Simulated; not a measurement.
## PbSe (Clausthalite, Fm-3m): in-plane stress against strain, fitted and tested on a withheld row

System: PbSe (Clausthalite, Fm-3m), 1 Se and 1 Pb in the cell. From the study “PbSe (Clausthalite, Fm-3m) under biaxial strain in the (001) plane”.

Method: DFT LDA, scalar-relativistic, plane waves, PAW; PAW set soft_1. Settings shared by all rows: cutoff 420 eV. Spin-orbit coupling is left out, which can matter for the heavy elements here. The PAW files were made for PBE; the program adapts parts of them to the functional of the run, but their partial waves stay those of PBE, an approximation that was not tested in this session. Only the zone centre was solved, so an instability at another wavevector cannot show here.

Stress is positive in compression; energies are extrapolated to zero smearing, and E0 is that at rest; imaginary frequencies occur in the series; the edges not held and the atoms are relaxed in each cell.

The table, with one value held back:

| strain (%) | in-plane stress (GPa) |
| --- | --- |
| -4 | 8.37 |
| -3 | ? |
| -2 | 3.63 |
| -1 | 1.68 |
| 0 | 0.00 |
| 1 | -1.51 |
| 2 | -2.82 |
| 3 | -3.96 |
| 4 | -4.94 |

Q: Choose a law, fit it, and give the withheld in-plane stress (strain = -3 %).

**Law.** Hooke's law makes the stress proportional to the strain at first, and higher-order elasticity bends the line, so a cubic is fitted; stress is positive in compression. In symbols, σ = c0 + c1 x + c2 x² + c3 x³, x in %, with in-plane stress in GPa.

**Fit.** Least squares on 8 rows gives c0 = -0.020406, c1 = -1.596, c2 = 0.10816 and c3 = -0.004265.

| strain (%) | computed | fit | computed − fit |
| --- | --- | --- | --- |
| -4 | 8.37 | 8.367 | 0.003 |
| -2 | 3.63 | 3.638 | -0.008 |
| -1 | 1.68 | 1.688 | -0.008 |
| 0 | 0.00 | -0.020 | 0.020 |
| 1 | -1.51 | -1.513 | 0.003 |
| 2 | -2.82 | -2.814 | -0.006 |
| 3 | -3.96 | -3.950 | -0.010 |
| 4 | -4.94 | -4.947 | 0.007 |

The slope at zero strain gives a biaxial modulus of −100 c1 = 160 GPa in the (001) plane.

**Prediction.** At strain = -3 % the law predicts 5.856 GPa. The computed value is 5.85 GPa, within one unit of its last digit of the prediction. The row lies between fitted rows, so this is an interpolation. The miss is of the size of the rounding of the printed values.

Measured cost of this study's runs, whether or not they are used above (LDA, PbSe, 2 atoms, cutoff 420 eV), all on 4 threads of AMD EPYC (Zen 3), shared host:

| run | k-mesh | runs | wall time |
| --- | --- | --- | --- |
| cell relaxation | 10×10×10 | 1 | 9.1 s |
| cell relaxation | 12×12×12 | 9 | 11 to 26 s each |
| DFPT phonons | 12×12×12 | 9 | 33 to 90 s each |

[Hosts, paths, dates, database ids (printed as entryN), source tags and the programs' standing remarks are cut or masked in the printed files.]
